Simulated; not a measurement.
# SrBr2 (Pnma): Br_i (9-fold void), q = +1

Aim: the structure, spin and electronic states of Br_i (9-fold void) in SrBr2 (Pnma) with charge +1. The model is a cell of 48 host atoms with 1 Br put in.

Program: an electronic-structure code. Level of theory: plane-wave PAW DFT, PBEsol; relaxation and single points of a defect supercell at fixed charge in a uniform background. Results are calculated unless marked as measured.

### Step 1. Starting point

The cell holds 49 atoms: 16 Sr and 33 Br. Its edges and angles: a = 14.399 Å, b = 14.399 Å, c = 14.399 Å, α = 77.5°, β = 142.0°, γ = 115.3°. It derives from SrBr2 (space group Pnma). Nearest the centre at fractional (0.560, 0.608, 0.298): Br49 at 0.00 Å, Br46 at 3.05 Å, Br48 at 3.05 Å, Sr8 at 3.07 Å, Sr6 at 3.07 Å, Br18 at 3.09 Å, Br20 at 3.09 Å, Br36 at 3.14 Å. The cell carries charge +1.

Known beforehand: the electronic dielectric constant, (3.26, 3.26, 3.29), and the static one, (6.43, 6.55, 6.35), computed on the host (DFPT, PBEsol).

The cell's shortest repeat is 9.4 Å.

### Step 2. Relaxation, PBEsol

The atoms start from small random displacements, which break the site symmetry. Forces are taken at the zone centre alone. The cell holds 1 electron fewer than the neutral one, with a uniform background that keeps it neutral on the whole.

Contents of qp1.relax/input.yaml:

```yaml
crystal:
  lattice:
    - [-11.22793369, 4.68531584, 7.70129138]
    - [11.22793369, -4.68531584, 7.70129138]
    - [11.22793369, 4.68531584, -7.70129138]
  atoms:
    - { symbol: Sr, position: [0.19314351, 0.48405611, 0.5409126] }
    - { symbol: Sr, position: [0.19314351, 0.98405611, 0.0409126] }
    - { symbol: Sr, position: [0.69314351, 0.48405611, 0.0409126] }
    - { symbol: Sr, position: [0.69314351, 0.98405611, 0.5409126] }
    - { symbol: Sr, position: [0.30685649, 0.01594389, 0.4590874] }
    - { symbol: Sr, position: [0.30685649, 0.51594389, 0.9590874] }
    - { symbol: Sr, position: [0.80685649, 0.01594389, 0.9590874] }
    - { symbol: Sr, position: [0.80685649, 0.51594389, 0.4590874] }
    - { symbol: Sr, position: [0.30685649, 0.3477691, 0.2909126] }
    - { symbol: Sr, position: [0.30685649, 0.8477691, 0.7909126] }
    - { symbol: Sr, position: [0.80685649, 0.3477691, 0.7909126] }
    - { symbol: Sr, position: [0.80685649, 0.8477691, 0.2909126] }
    - { symbol: Sr, position: [0.19314351, 0.1522309, 0.7090874] }
    - { symbol: Sr, position: [0.19314351, 0.6522309, 0.2090874] }
    - { symbol: Sr, position: [0.69314351, 0.1522309, 0.2090874] }
    - { symbol: Sr, position: [0.69314351, 0.6522309, 0.7090874] }
    - { symbol: Br, position: [0.18381486, 0.00404353, 0.57022866] }
    - { symbol: Br, position: [0.18381486, 0.50404353, 0.07022866] }
    - { symbol: Br, position: [0.68381486, 0.00404353, 0.07022866] }
    - { symbol: Br, position: [0.68381486, 0.50404353, 0.57022866] }
    - { symbol: Br, position: [0.31618514, 0.49595647, 0.42977134] }
    - { symbol: Br, position: [0.31618514, 0.99595647, 0.92977134] }
    - { symbol: Br, position: [0.81618514, 0.49595647, 0.92977134] }
    - { symbol: Br, position: [0.81618514, 0.99595647, 0.42977134] }
    - { symbol: Br, position: [0.43496166, 0.37241774, 0.18745608] }
    - { symbol: Br, position: [0.43496166, 0.87241774, 0.68745608] }
    - { symbol: Br, position: [0.93496166, 0.37241774, 0.68745608] }
    - { symbol: Br, position: [0.93496166, 0.87241774, 0.18745608] }
    - { symbol: Br, position: [0.18381486, 0.1135862, 0.17977134] }
    - { symbol: Br, position: [0.18381486, 0.6135862, 0.67977134] }
    - { symbol: Br, position: [0.68381486, 0.1135862, 0.67977134] }
    - { symbol: Br, position: [0.68381486, 0.6135862, 0.17977134] }
    - { symbol: Br, position: [0.06503834, 0.25249442, 0.43745608] }
    - { symbol: Br, position: [0.06503834, 0.75249442, 0.93745608] }
    - { symbol: Br, position: [0.56503834, 0.25249442, 0.93745608] }
    - { symbol: Br, position: [0.56503834, 0.75249442, 0.43745608] }
    - { symbol: Br, position: [0.06503834, 0.12758226, 0.81254392] }
    - { symbol: Br, position: [0.06503834, 0.62758226, 0.31254392] }
    - { symbol: Br, position: [0.56503834, 0.12758226, 0.31254392] }
    - { symbol: Br, position: [0.56503834, 0.62758226, 0.81254392] }
    - { symbol: Br, position: [0.31618514, 0.3864138, 0.82022866] }
    - { symbol: Br, position: [0.31618514, 0.8864138, 0.32022866] }
    - { symbol: Br, position: [0.81618514, 0.3864138, 0.32022866] }
    - { symbol: Br, position: [0.81618514, 0.8864138, 0.82022866] }
    - { symbol: Br, position: [0.43496166, 0.24750558, 0.56254392] }
    - { symbol: Br, position: [0.43496166, 0.74750558, 0.06254392] }
    - { symbol: Br, position: [0.93496166, 0.24750558, 0.06254392] }
    - { symbol: Br, position: [0.93496166, 0.74750558, 0.56254392] }
  supercell: [1, 1, 1]
  defects:
    - { interstitial: { symbol: Br, position: [0.560456, 0.60816, 0.297704] } }
total_charge: 1
basis:
  ecutwfc: 420
  xc_grid: 2
hamiltonian:
  xc: pbesol
kpoints:
  mp_grid: { grid: [1, 1, 1] }
scf:
  occupations: { method: fixed }
  max_iter: 80
output:
  forces: true
  charged_corrections: { epsilon: [3.26, 3.26, 3.29], static_epsilon: [6.43, 6.55, 6.35] }
relax:
  f_tol: 0.03
  max_steps: 80
  random_displacement: { seed: 418 }
checkpoint:
  write: "../qp1.relax.run"
  compress: false
  write_wavefunctions: true
  write_every: 100000
```

Command:

```console
$ dft run input.yaml --threads 4 --pin off --max-ram 6594MiB --backend cpu --events-out ev --progress --plain --runs-dir out
```

Numbers of over 12 decimals in the logs are rounded to 6 here.

Log:

```text
[... repeated set-up lines and file paths are left out, and long positions are rounded to six places ...]
Engine: dft, aarch64-unknown-linux-gnu
Pseudopotentials: kind: paw
Pseudopotential: Sr, paw, valence charge 10, recommended cutoff 420 eV (normal), Sr.paw
Pseudopotential: Br, paw, valence charge 7, recommended cutoff 420 eV (normal), Br.paw
Functional definition: PBEsol
  exchange = pbesol_x
  correlation = pbesol_c
Crystal: 49 atoms, lattice volume = 1620.549 Å³
Basis set: ecut = 420 eV, 31671 PW (Γ), exchange–correlation on 200×200×200 points (8 copies of the dense FFT grid, shifted against one another)
Bands: 244, of which v1, the nominal top of the filled ones, is band 195 counted from 1 (194 counted from 0)
Symmetry: 1 space group operations
k-points: 1
Non-local potential: Sr, projectors of the file, l = 0: 3, l = 1: 2, l = 2: 2
Non-local potential: Br, projectors of the file, l = 0: 2, l = 1: 2, l = 2: 2
PAW form: soft (Blöchl's): semilocal exchange-correlation on the pseudo side does not see the compensation charge
PAW frozen core: Sr, regenerated for the run's functional, and the local potential with it (the file was generated under x = pbe(κ = 0.804, μ = 0.219515), c = pbe(β = 0.066725))
PAW frozen core: Br, regenerated for the run's functional, and the local potential with it (the file was generated under x = pbe(κ = 0.804, μ = 0.219515), c = pbe(β = 0.066725))
PAW one-centre angular grid: Sr, 110 points (default); XC on 64 Gauss nodes
PAW one-centre angular grid: Br, 110 points (default); XC on 64 Gauss nodes
Initial density: superposition of atomic densities (neutral atoms scaled as one to the charged cell's electrons: chi_scale 0, normalization atom), corrected by the library's trained network
Initial wavefunctions: pseudopotential atomic-orbital guess
Functional: x = pbesol(κ = 0.804, μ = 0.123457), c = pbesol(β = 0.046)
SCF iter   1: F=—  HF=-146284.384544 eV  |F-HF|=—  |Δ(HF+E_count)|=         —  Δρ=1.02e-2  dr2=5.57e0  ethr=1.77e-3  ⟨swp⟩=6.0  Hψ=917  notcnv=0  defer=47
preconditioner: auto → Resta (q_TF=auto, 2.152 Å⁻¹)  ε∞=2.7  [insulator: Δε(μ)=0.213 eV  Ē_g=13.452 eV  n_scr=264 (ndim 8)  ℏωp=17.5 eV  f_vac=0.064  ε∞_Penn≈2.7]
SCF iter   2: F=—  HF=-146283.214278 eV  |F-HF|=—  |Δ(HF+E_count)|=    1.17e0  Δρ=9.05e-3  dr2=1.98e0  ethr=1.43e-3  ⟨swp⟩=3.0  Hψ=397  notcnv=0  defer=47
SCF iter   3: F=—  HF=-146283.248273 eV  |F-HF|=—  |Δ(HF+E_count)|=   3.40e-2  Δρ=5.60e-3  dr2=1.06e0  ethr=5.09e-4  ⟨swp⟩=2.0  Hψ=395  notcnv=0  defer=47
SCF iter   4: F=—  HF=-146283.131764 eV  |F-HF|=—  |Δ(HF+E_count)|=   1.17e-1  Δρ=5.13e-3  dr2=8.67e-1  ethr=2.71e-4  ⟨swp⟩=2.0  Hψ=201  notcnv=0  defer=47
SCF iter   5: F=—  HF=-146283.104473 eV  |F-HF|=—  |Δ(HF+E_count)|=   2.73e-2  Δρ=6.18e-3  dr2=1.13e0  ethr=2.22e-4  ⟨swp⟩=3.0  Hψ=204  notcnv=0  defer=47
SCF iter   6: F=—  HF=-146283.075767 eV  |F-HF|=—  |Δ(HF+E_count)|=   2.87e-2  Δρ=6.19e-3  dr2=1.23e0  ethr=2.22e-4  ⟨swp⟩=2.0  Hψ=261  notcnv=0  defer=47
SCF iter   7: F=—  HF=-146283.049500 eV  |F-HF|=—  |Δ(HF+E_count)|=   2.63e-2  Δρ=6.14e-3  dr2=9.53e-1  ethr=2.22e-4  ⟨swp⟩=1.0  Hψ=199  notcnv=0  defer=47
SCF iter   8: F=—  HF=-146283.025853 eV  |F-HF|=—  |Δ(HF+E_count)|=   2.36e-2  Δρ=3.03e-3  dr2=2.08e-1  ethr=2.22e-4  ⟨swp⟩=1.0  Hψ=199  notcnv=0  defer=47
SCF iter   9: F=—  HF=-146283.027829 eV  |F-HF|=—  |Δ(HF+E_count)|=   1.98e-3  Δρ=6.71e-3  dr2=1.09e0  ethr=5.34e-5  ⟨swp⟩=2.0  Hψ=200  notcnv=0  defer=47  recentre
SCF iter  10: F=—  HF=-146283.020093 eV  |F-HF|=—  |Δ(HF+E_count)|=   7.74e-3  Δρ=3.04e-3  dr2=2.21e-1  ethr=5.34e-5  ⟨swp⟩=1.0  Hψ=199  notcnv=0  defer=47
[...]
SCF iter  71: F=—  HF=-146283.010101 eV  |F-HF|=—  |Δ(HF+E_count)|=   3.12e-5  Δρ=1.93e-3  dr2=9.27e-2  ethr=2.37e-5  ⟨swp⟩=1.0  Hψ=199  notcnv=0  defer=47
SCF iter  72: F=—  HF=-146283.010237 eV  |F-HF|=—  |Δ(HF+E_count)|=   1.35e-4  Δρ=7.94e-3  dr2=1.60e0  ethr=2.37e-5  ⟨swp⟩=1.0  Hψ=199  notcnv=0  defer=47  recentre
SCF iter  73: F=—  HF=-146283.010164 eV  |F-HF|=—  |Δ(HF+E_count)|=   7.23e-5  Δρ=7.92e-3  dr2=1.59e0  ethr=2.37e-5  ⟨swp⟩=1.0  Hψ=199  notcnv=0  defer=47
SCF iter  74: F=—  HF=-146283.010026 eV  |F-HF|=—  |Δ(HF+E_count)|=   1.38e-4  Δρ=1.93e-3  dr2=9.37e-2  ethr=2.37e-5  ⟨swp⟩=1.0  Hψ=260  notcnv=0  defer=47
SCF iter  75: F=—  HF=-146283.010113 eV  |F-HF|=—  |Δ(HF+E_count)|=   8.69e-5  Δρ=7.93e-3  dr2=1.60e0  ethr=2.37e-5  ⟨swp⟩=1.0  Hψ=199  notcnv=0  defer=47  recentre
SCF iter  76: F=—  HF=-146283.010144 eV  |F-HF|=—  |Δ(HF+E_count)|=   3.09e-5  Δρ=7.93e-3  dr2=1.60e0  ethr=2.37e-5  ⟨swp⟩=1.0  Hψ=199  notcnv=0  defer=47
SCF iter  77: F=—  HF=-146283.010156 eV  |F-HF|=—  |Δ(HF+E_count)|=   1.19e-5  Δρ=7.94e-3  dr2=1.60e0  ethr=2.37e-5  ⟨swp⟩=1.0  Hψ=199  notcnv=0  defer=47
SCF iter  78: F=—  HF=-146283.009952 eV  |F-HF|=—  |Δ(HF+E_count)|=   2.04e-4  Δρ=1.94e-3  dr2=9.61e-2  ethr=2.37e-5  ⟨swp⟩=1.0  Hψ=447  notcnv=0
SCF iter  79: F=—  HF=-146283.009939 eV  |F-HF|=—  |Δ(HF+E_count)|=   1.32e-5  Δρ=1.98e-3  dr2=1.03e-1  ethr=2.37e-5  ⟨swp⟩=1.0  Hψ=447  notcnv=0
SCF iter  80: F=—  HF=-146283.009937 eV  |F-HF|=—  |Δ(HF+E_count)|=   1.04e-6  Δρ=2.22e-3  dr2=1.16e-1  ethr=2.37e-5  ⟨swp⟩=1.0  Hψ=447  notcnv=0
Error: did not converge after 80 iterations: dr2 = 1.16e-1 (threshold 2.25e-5), under the density mixer `msr1`, which `scf.mixing.algorithm: auto` chose by the deck's other keys (type `scf.mixing.algorithm: msr1` to keep it); [...]
```

It took 40 s on 4 threads of Arm Neoverse V1, shared host; peak memory 1.6 GiB.

Residual by cycle:

cycle, log10 residual and a bar from the least value:
```
        1        0.7 ##############################
        8       -0.7 #####
       15       -0.6 ########
       23       -0.7 #####
       30       -1.0 
       37       -0.7 ######
       44       -1.0 #
       51        0.2 #####################
       58       -0.5 #########
       66       -0.2 #############
       73        0.2 #####################
       80       -0.9 #
```

The run stopped without converging, so none of its numbers is a property of the system.

After 80 cycles the residual stands at 0.12, against 0.42 at cycle 41 and a least value of 0.093. The cap of 80 cycles in the input ended the loop.

The program's message: “Error: did not converge after 80 iterations: dr2 = 1.16e-1 (threshold 2.25e-5), under the density mixer `msr1`, which `scf.mixing.algorithm: auto` chose by the deck's other keys (type `scf.mixing.algo …”

### Step 3. Relaxation

The atoms start from small random displacements, which break the site symmetry. Forces are taken at the zone centre alone. The cell holds 1 electron fewer than the neutral one, with a uniform background that keeps it neutral on the whole.

Run again with a Fermi–Dirac width of 0.01 eV in place of fixed occupations.

qp1.relax_smeared/input.yaml, as its differences from qp1.relax/input.yaml of step 2:

```diff
@@ -66,3 +66,3 @@
 scf:
-  occupations: { method: fixed }
+  occupations: { method: fermi_dirac, width: 0.01 }
   max_iter: 80
@@ -76,3 +76,3 @@
 checkpoint:
-  write: "../qp1.relax.run"
+  write: "../qp1.relax_smeared.run"
   compress: false
```

Log:

```text
[...]
Crystal: 49 atoms, lattice volume = 1620.549 Å³
Basis set: ecut = 420 eV, 31671 PW (Γ), exchange–correlation on 200×200×200 points (8 copies of the dense FFT grid, shifted against one another)
Bands: 244, of which v1, the nominal top of the filled ones, is band 195 counted from 1 (194 counted from 0)
Symmetry: 1 space group operations
k-points: 1
[...]
SCF iter   1: F=—  HF=-146284.363594 eV  |F-HF|=—  |Δ(HF+E_count)|=         —  Δρ=1.02e-2  dr2=5.54e0  ethr=1.77e-3  ⟨swp⟩=13.0  Hψ=1503  notcnv=0  defer=6
[...]
SCF iter  20: F=-146283.030954 eV  HF=-146283.030965 eV  |F-HF|=1.06e-5  |Δ(HF+E_count)|=   2.18e-6  Δρ=1.85e-5  dr2=1.25e-5  ethr=5.77e-9  ⟨swp⟩=4.0  Hψ=720  notcnv=0
SCF 1 converged in 20 iterations: F = -146283.030954 eV  dr2 = 1.25e-5
[...]
relax step   1: F+E_penalty+E_count = -146283.03095407 eV  Δ(F+E_penalty+E_count) = +0.000e0 eV  max|allowed force component| = 5.993e-1 eV/Å  Δτ_max = 0.0000 Å  (20 SCF iters, dr2 threshold 2.25e-5 eV, accepted)
[... the SCF cycles and remarks between the steps are left out from here to the last step ...]
relax step   2: F+E_penalty+E_count = -146283.48762630 eV  Δ(F+E_penalty+E_count) = -4.567e-1 eV  max|allowed force component| = 2.728e-1 eV/Å  Δτ_max = 0.1936 Å  (13 SCF iters, dr2 threshold 2.24e-5 eV, accepted)
relax step   3: F+E_penalty+E_count = -146283.59721822 eV  Δ(F+E_penalty+E_count) = -1.096e-1 eV  max|allowed force component| = 2.402e-1 eV/Å  Δτ_max = 0.1668 Å  (11 SCF iters, dr2 threshold 4.65e-6 eV, accepted)
relax step   4: F+E_penalty+E_count = -146283.73898083 eV  Δ(F+E_penalty+E_count) = -1.418e-1 eV  max|allowed force component| = 2.910e-1 eV/Å  Δτ_max = 0.1950 Å  (7 SCF iters, dr2 threshold 1.20e-5 eV, accepted)
relax step   5: F+E_penalty+E_count = -146283.66911836 eV  Δ(F+E_penalty+E_count) = +6.986e-2 eV  max|allowed force component| = 1.537e0 eV/Å  Δτ_max = 0.1995 Å  (6 SCF iters, dr2 threshold 6.57e-5 eV, rejected (line search))
relax step   6: F+E_penalty+E_count = -146283.83767745 eV  Δ(F+E_penalty+E_count) = -9.870e-2 eV  max|allowed force component| = 2.559e-1 eV/Å  Δτ_max = 0.0998 Å  (10 SCF iters, accepted)
relax step   7: F+E_penalty+E_count = -146283.90624135 eV  Δ(F+E_penalty+E_count) = -6.856e-2 eV  max|allowed force component| = 2.296e-1 eV/Å  Δτ_max = 0.0985 Å  (5 SCF iters, dr2 threshold 5.06e-5 eV, accepted)
relax step   8: F+E_penalty+E_count = -146283.98199072 eV  Δ(F+E_penalty+E_count) = -7.575e-2 eV  max|allowed force component| = 5.594e-1 eV/Å  Δτ_max = 0.1500 Å  (5 SCF iters, dr2 threshold 4.08e-5 eV, accepted)
relax step   9: F+E_penalty+E_count = -146284.09709345 eV  Δ(F+E_penalty+E_count) = -1.151e-1 eV  max|allowed force component| = 4.988e-1 eV/Å  Δτ_max = 0.1927 Å  (6 SCF iters, dr2 threshold 1.00e-4 eV, accepted)
relax step  10: F+E_penalty+E_count = -146284.14467070 eV  Δ(F+E_penalty+E_count) = -4.758e-2 eV  max|allowed force component| = 5.284e-1 eV/Å  Δτ_max = 0.1490 Å  (6 SCF iters, dr2 threshold 1.00e-4 eV, accepted)
relax step  11: F+E_penalty+E_count = -146284.22846673 eV  Δ(F+E_penalty+E_count) = -8.380e-2 eV  max|allowed force component| = 1.494e-1 eV/Å  Δτ_max = 0.2000 Å  (6 SCF iters, dr2 threshold 1.00e-4 eV, accepted)
relax step  12: F+E_penalty+E_count = -146284.24052282 eV  Δ(F+E_penalty+E_count) = -1.206e-2 eV  max|allowed force component| = 9.040e-2 eV/Å  Δτ_max = 0.0637 Å  (6 SCF iters, dr2 threshold 1.78e-6 eV, accepted)
relax step  13: F+E_penalty+E_count = -146284.24665856 eV  Δ(F+E_penalty+E_count) = -6.136e-3 eV  max|allowed force component| = 3.291e-2 eV/Å  Δτ_max = 0.0594 Å  (7 SCF iters, accepted)
relax step  14: F+E_penalty+E_count = -146284.24706186 eV  Δ(F+E_penalty+E_count) = -4.033e-4 eV  max|allowed force component| = 5.654e-2 eV/Å  Δτ_max = 0.0926 Å  (8 SCF iters, accepted)
SCF iter   1: F=—  HF=-146284.253933 eV  |F-HF|=—  |Δ(HF+E_count)|=         —  Δρ=7.24e-4  dr2=1.55e-2  ethr=2.88e-5  ⟨swp⟩=7.0  Hψ=757  notcnv=0  defer=45
[...]
SCF iter   7: F=-146284.249830 eV  HF=-146284.249830 eV  |F-HF|=4.63e-9  |Δ(HF+E_count)|=   2.74e-7  Δρ=9.40e-7  dr2=3.29e-8  ethr=2.56e-11  ⟨swp⟩=5.0  Hψ=914  notcnv=0
SCF 15 converged in 7 iterations: F = -146284.249830 eV  dr2 = 3.29e-8
relax step  15: F+E_penalty+E_count = -146284.24983047 eV  Δ(F+E_penalty+E_count) = -2.769e-3 eV  max|allowed force component| = 9.707e-3 eV/Å  Δτ_max = 0.0276 Å  (7 SCF iters, accepted)
NSCF: frozen V_eff on 1 k-points
the band table was solved once a step of the walk had ended and its energy, with any forces and stress, was formed, with the checks that follow a solve (1204 applications of the Hamiltonian). They found nothing against the state; [...]
SCF converged after 7 iterations
Free energy (F): -146284.249830 eV
[...]
Internal energy: -146284.249830 eV  (E = F + TS)
E sigma→0 (E₀):  -146284.249830 eV
Fermi energy:    3.816518 eV
[...]
--- Forces (eV/Å), atoms counted from 1 ---
  atom   1  Sr    -0.00282693    -0.00015458    -0.00004103
  atom   2  Sr    -0.00097234     0.00008016    -0.00886932
  [... 3 atoms left out ...]
  atom   6  Sr     0.00132991    -0.00390128     0.00969323
  [... 1 atom left out ...]
  atom   8  Sr     0.00067765     0.00369289     0.00970686
  [... 9 atoms left out ...]
  atom  18  Br    -0.00034419    -0.00226106    -0.00305666
  [... 1 atom left out ...]
  atom  20  Br    -0.00048187     0.00174122    -0.00295131
  [... 4 atoms left out ...]
  atom  25  Br     0.00644199     0.00125359     0.00020045
  [... 6 atoms left out ...]
  atom  32  Br    -0.00016310    -0.00019416    -0.00453911
  [... 3 atoms left out ...]
  atom  36  Br    -0.00636998    -0.00072975    -0.00129628
  [... 9 atoms left out ...]
  atom  46  Br     0.00037121     0.00077246    -0.00226898
  [... 1 atom left out ...]
  atom  48  Br     0.00020222    -0.00107636    -0.00277077
  atom  49  Br     0.00396748     0.00076520     0.00430247
  max |Σ_I F_I| component: 5.56e-5 eV/Å
--- Charged-cell corrections in eV (Makov–Payne, q = +1.000 e, ε = [6.430, 6.550, 6.350]) ---
  F (periodic)     = -146284.249830  (uncorrected; the corrections below are reported, never added to it)
  E_corr1          = +0.260469  (monopole, q²α_M/2ε̄L, of the cell on which ε is isotropic)
  F Makov-Payne    = -146283.989362  (F + E_corr1; no measured alignment; for a localised charge, not one spread in a band: unchecked)
  no potential alignment in this run, which stands beside a crystal: run the host's input off dft write-host-input, and read the two finished runs by dft place-levels (neither reads a slab, a wire or a sheet, whose cell leaves a vacuum)
--- Band table (eV) ---
[...]
--- Relaxed structure (15 steps of the walk, 14 accepted, 0 SCFs on fresh bases) ---
  F+E_penalty+E_count = -146284.24983047 eV   max|allowed force component| = 9.707e-3 eV/Å
  atoms:
    - { symbol: Sr, position: [0.195057, 0.488614, 0.542708] }
    - { symbol: Sr, position: [0.194422, 0.980885, 0.035779] }
    [... 3 atoms left out ...]
    - { symbol: Sr, position: [0.293706, 0.525581, 0.946095] }
    [... 1 atom left out ...]
    - { symbol: Sr, position: [0.828657, 0.525563, 0.481074] }
    [... 9 atoms left out ...]
    - { symbol: Br, position: [0.131516, 0.488460, 0.036378] }
    [... 1 atom left out ...]
    - { symbol: Br, position: [0.701273, 0.488457, 0.606117] }
    [... 4 atoms left out ...]
    - { symbol: Br, position: [0.441882, 0.390288, 0.197438] }
    [... 6 atoms left out ...]
    - { symbol: Br, position: [0.680263, 0.614260, 0.183236] }
    [... 3 atoms left out ...]
    - { symbol: Br, position: [0.566578, 0.726095, 0.408859] }
    [... 9 atoms left out ...]
    - { symbol: Br, position: [0.431053, 0.757017, 0.055093] }
    [... 1 atom left out ...]
    - { symbol: Br, position: [0.951177, 0.757012, 0.575214] }
    - { symbol: Br, position: [0.521994, 0.574862, 0.302032] }
```

Wall time 2.6 min (4 threads); peak memory 1.7 GiB.

The steps of the relaxation:

| step | energy less that of the first step (eV) | largest force component (eV/Å) |
| --- | --- | --- |
| 1 | 0.0000 | 0.5993 |
| 2 | -0.4567 | 0.2728 |
| 3 | -0.5663 | 0.2402 |
| 4 | -0.7080 | 0.2910 |
| 5 | -0.6382 | 1.5372 |
| 6 | -0.8067 | 0.2559 |
| 7 | -0.8753 | 0.2296 |
| 8 | -0.9510 | 0.5594 |
| 9 | -1.0661 | 0.4988 |
| 10 | -1.1137 | 0.5284 |
| 11 | -1.1975 | 0.1494 |
| 12 | -1.2096 | 0.0904 |
| 13 | -1.2157 | 0.0329 |
| 14 | -1.2161 | 0.0565 |
| 15 | -1.2189 | 0.0097 |

Relaxation step 5 was tried and not accepted.

The atoms that moved most (Å, from the sites as typed, ahead of the random displacement, the mean shift of all atoms taken out):

```csv
atom,dx,dy,dz,length
Br36,-0.634,0.001,0.029,0.634
Br49,0.108,0.000,-0.586,0.596
Sr4,0.205,0.001,0.443,0.488
Br18,0.033,-0.327,-0.262,0.420
Br20,0.033,0.327,-0.262,0.420
Br42,-0.269,0.226,0.149,0.382
Br44,-0.269,-0.225,0.149,0.381
Sr11,0.016,0.000,-0.333,0.334
```

The largest force component ends at 0.0097 eV/Å, within the tolerance of 0.03 eV/Å. The energy fell by 1.22 eV, counted from the randomly displaced start.

Neighbours of Br49 at the end:

| atom | distance (Å) |
| --- | --- |
| Br36 | 2.493 |
| Br25 | 2.651 |
| Br18 | 3.156 |
| Br20 | 3.156 |
| Sr6 | 3.255 |
| Sr8 | 3.255 |
| Sr9 | 3.444 |
| Br46 | 3.578 |
| Br48 | 3.579 |
| Br32 | 3.614 |

Among the atoms that came to bonding distance: Br25–Br49 2.65 Å (from 3.14); Br36–Br49 2.49 Å (from 3.14).

(Continued in part 2 of 2.)

[Logs are printed without paths, hosts, clocks, repeated set-up lines and the standing remarks that a program may print on its own settings, such as how far it seeks lower states.]

[Hosts, paths, dates, database ids (printed as entryN), source tags and the programs' standing remarks are cut or masked in the printed files.]

[A defect's name tells the site on which it was built; relaxed atoms can leave that site.]

[For some hosts the program warned that the k-mesh of the response run may be too coarse for force constants and the static dielectric constant; such warnings are not shown here.]
